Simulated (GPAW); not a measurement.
# Cost against accuracy in the optics of PbO (Litharge), part 2 of 2

Aim: to see which settings the spectrum of PbO (Litharge) depends on, and what each costs. The cell comes from an older database entry, whose edges can differ from later determinations, mostly by under a per cent.

GPAW 26.7.0; DFT, PBE, plane-wave PAW (GPAW data sets), scalar-relativistic, RPA, optical limit.

So far, electronic dielectric constant ε∞, mean over x, y and z (by symmetry where fewer were run): step 4 (dielectric function, RPA) 6.34.

The database entry behind the starting cell differs from later determinations by our own check (an axis about 0.4 % long against later determinations), so it need not match the best structure at ambient conditions.

## Step 8: Scissors of 1.6 eV

A scissors shift moves all empty bands up rigidly, as a cheap stand-in for the quasiparticle correction.

Contents of df.py:

```python
from gpaw.response.df import DielectricFunction

df = DielectricFunction('full.gpw', frequencies={'type': 'nonlinear', 'domega0': 0.03, 'omega2': 8},
                        ecut=50,
                        eta=0.15,
                        nbands=78,
                        eshift=1.6,
                        txt='df.txt')
for direction in ['x', 'z']:
    df.get_dielectric_function(xc='RPA', direction=direction, filename=f'df_{direction}.csv')
```

The run is started by

```console
> OMP_NUM_THREADS=1 python df.py
```

The program printed:

```text
Using integrator: PointIntegrator
NonLinearFrequencyDescriptor(from 0.000 to 61.537 eV, 491 points)
Nonperiodic BCs:  [False False False]
Using integrator: PointIntegrator
NonLinearFrequencyDescriptor(from 0.000 to 61.537 eV, 491 points)
Nonperiodic BCs:  [False False False]

Calculating chi0 body with:
    Ground state adapter containing:
    Number of spins: 1
    Number of kpoints: 384
    Number of irreducible kpoints: 60
    Number of completely occupied states: 20
    Number of partially occupied states: 20

    Linear response parametrization:
    q_c: [0.0, 0.0, 0.0]
[...]
Calculating chi0 optical extensions with:
    Ground state adapter containing:
    Number of spins: 1
    Number of kpoints: 384
    Number of irreducible kpoints: 60
    Number of completely occupied states: 20
    Number of partially occupied states: 20

    Linear response parametrization:
    Number of frequency points: 491
    Planewave cutoff: 50.0
    Number of bands: 78
    Number of planewaves: 65
    Broadening (eta): 0.15
Integrating chi0 head and wings.

Symmetries of q_c:
    Direct symmetries (Uq -> q): 8
    Indirect symmetries (TUq -> q): 8
In total 16 allowed symmetries.

60 groups of equivalent kpoints. 84.375% reduction.

Integral kind: spectral function wings
```

The job ended after 71 s (1 thread of Arm Neoverse N1, shared host; peak memory 0.32 GiB).

Read-outs, printed or worked out from the files:

| Quantity | Value |
| --- | --- |
| electronic dielectric constant ε∞, mean over x, y and z (by symmetry where fewer were run) | 5.098 |
| main peak of Im epsilon, first axis | 5.603 eV |

The runs together, line E ∥ x. Table of Im ε, E ∥ x by photon energy; read off at these points:

```csv
photon energy (eV),base run,scissors of 1.6 eV
0.00,0,0
0.50,0.0415,0.0150
1.00,0.0936,0.0314
1.50,0.181,0.0513
2.00,0.518,0.0776
2.50,1.20,0.117
3.00,3.20,0.186
3.50,7.76,0.403
4.00,11.0,0.940
4.50,10.3,2.51
4.56,10.4,2.87
5.00,6.07,6.30
5.50,5.99,10.8
5.61,5.88,11.1
6.00,5.26,9.60
6.50,5.45,6.98
7.00,4.33,5.64
7.50,3.01,5.10
8.00,2.38,5.48
8.50,2.37,4.88
9.00,2.21,3.37
9.50,1.98,2.51
10.00,2.23,2.35
10.50,2.11,2.34
11.00,1.76,1.97
11.50,1.16,2.22
12.00,0.878,2.21
12.50,0.915,1.97
13.00,0.790,1.28
13.50,0.852,0.964
```

ε∞ goes from 6.34 to 5.10 and the main peak goes from 4.01 to 5.60 eV, at about the same cost with the bands' step included (this step alone took 71 s, against 84 s).

## Step 9: Scissors of 2 eV

df.py, as its differences from that of step 8:

```diff
@@ -6,3 +6,3 @@
                         nbands=78,
-                        eshift=1.6,
+                        eshift=2.0,
                         txt='df.txt')
```

The run is started by

```console
> OMP_NUM_THREADS=1 python df.py
```

The program printed:

```text
Using integrator: PointIntegrator
NonLinearFrequencyDescriptor(from 0.000 to 61.537 eV, 491 points)
Nonperiodic BCs:  [False False False]
Using integrator: PointIntegrator
NonLinearFrequencyDescriptor(from 0.000 to 61.537 eV, 491 points)
Nonperiodic BCs:  [False False False]

Calculating chi0 body with:
    Ground state adapter containing:
    Number of spins: 1
    Number of kpoints: 384
    Number of irreducible kpoints: 60
    Number of completely occupied states: 20
    Number of partially occupied states: 20

    Linear response parametrization:
    q_c: [0.0, 0.0, 0.0]
[...]
Calculating chi0 optical extensions with:
    Ground state adapter containing:
    Number of spins: 1
    Number of kpoints: 384
    Number of irreducible kpoints: 60
    Number of completely occupied states: 20
    Number of partially occupied states: 20

    Linear response parametrization:
    Number of frequency points: 491
    Planewave cutoff: 50.0
    Number of bands: 78
    Number of planewaves: 65
    Broadening (eta): 0.15
Integrating chi0 head and wings.

Symmetries of q_c:
    Direct symmetries (Uq -> q): 8
    Indirect symmetries (TUq -> q): 8
In total 16 allowed symmetries.

60 groups of equivalent kpoints. 84.375% reduction.

Integral kind: spectral function wings
```

The job ended after 71 s (1 thread; peak memory 0.32 GiB).

Numbers from this step:

```
electronic dielectric constant ε∞, mean over x, y and z (by symmetry where fewer were run) : 4.882
main peak of Im epsilon, first axis                                                        : 6.004 eV
```

The runs together, line E ∥ x. The Im ε, E ∥ x by photon energy; read off at these points:

```csv
photon energy (eV),base run,scissors of 2 eV
0.00,0,0
0.50,0.0415,0.0123
1.00,0.0936,0.0256
1.50,0.181,0.0412
2.00,0.518,0.0609
2.50,1.20,0.0883
3.00,3.20,0.131
3.50,7.76,0.211
4.00,11.0,0.544
4.50,10.3,1.23
4.56,10.4,1.36
5.00,6.07,3.23
5.50,5.99,7.80
6.00,5.26,11.1
6.50,5.45,10.4
7.00,4.33,6.15
7.50,3.01,6.05
8.00,2.38,5.29
8.50,2.37,5.49
9.00,2.21,4.37
9.50,1.98,3.05
10.00,2.23,2.42
10.50,2.11,2.40
11.00,1.76,2.24
11.50,1.16,2.01
12.00,0.878,2.27
12.50,0.915,2.15
13.00,0.790,1.80
13.50,0.852,1.18
```

ε∞ goes from 6.34 to 4.88 and the main peak goes from 4.01 to 6.00 eV, at about the same cost with the bands' step included (this step alone took 71 s, against 84 s).

## Step 10: Cost and result

Times include the step that made the bands; memory is that of the last step alone.

Times are for 1 thread of Arm Neoverse N1, shared host. Results by setting:

```csv
no.,run,"electronic dielectric constant ε∞, mean over x, y and z (by symmetry where fewer were run)","main peak of Im epsilon, first axis (eV)",time,memory (GiB)
1,"dielectric function, RPA",6.338,4.005,12 min,0.32
2,scissors of 0.4 eV,5.952,4.405,11 min,0.32
3,scissors of 0.8 eV,5.625,4.801,11 min,0.32
4,scissors of 1.2 eV,5.343,5.205,11 min,0.32
5,scissors of 1.6 eV,5.098,5.603,11 min,0.32
6,scissors of 2 eV,4.882,6.004,11 min,0.32
```

## Step 11: What came out

- electronic dielectric constant ε∞, mean over x, y and z (by symmetry where fewer were run) (RPA): 6.34
- main peak of Im epsilon, first axis: 4.01 eV

What this shows: ε∞ moves most in “scissors of 2 eV” (-23 %), “scissors of 1.6 eV” (-20 %) and “scissors of 1.2 eV” (-16 %). On the mesh the gap is 1.13 eV and the least direct gap 2.12 eV, so on this mesh the band edges lie at different points. Across the runs of step 10 the electronic dielectric constant ε∞, mean over x, y and z (by symmetry where fewer were run) runs from 4.88 (scissors of 2 eV) to 6.34 (dielectric function, RPA). Excitons and phonon-assisted transitions are missing; PBE gaps are as a rule too small, which pulls the onset down and ε∞ up, while the missing spin-orbit coupling works the other way with such heavy atoms. Spin-orbit coupling is left out although heavy atoms are present. The sum runs over mesh points, so small or evenly spaced maxima can still be ripples of the mesh. In this version of GPAW the matrix elements of the optical limit are incomplete, which can lower ε − 1 by up to a tenth where first-row anions or d states rule, and shift it by more in d metals.

[Machine, clock and banner lines and Python warnings are left out of the logs.]

[Logs are printed without paths, hosts, clocks, repeated set-up lines and the standing remarks that a program may print on its own settings, such as how far it seeks lower states.]

[Hosts, paths, dates, database ids (printed as entryN), source tags and the programs' standing remarks are cut or masked in the printed files.]
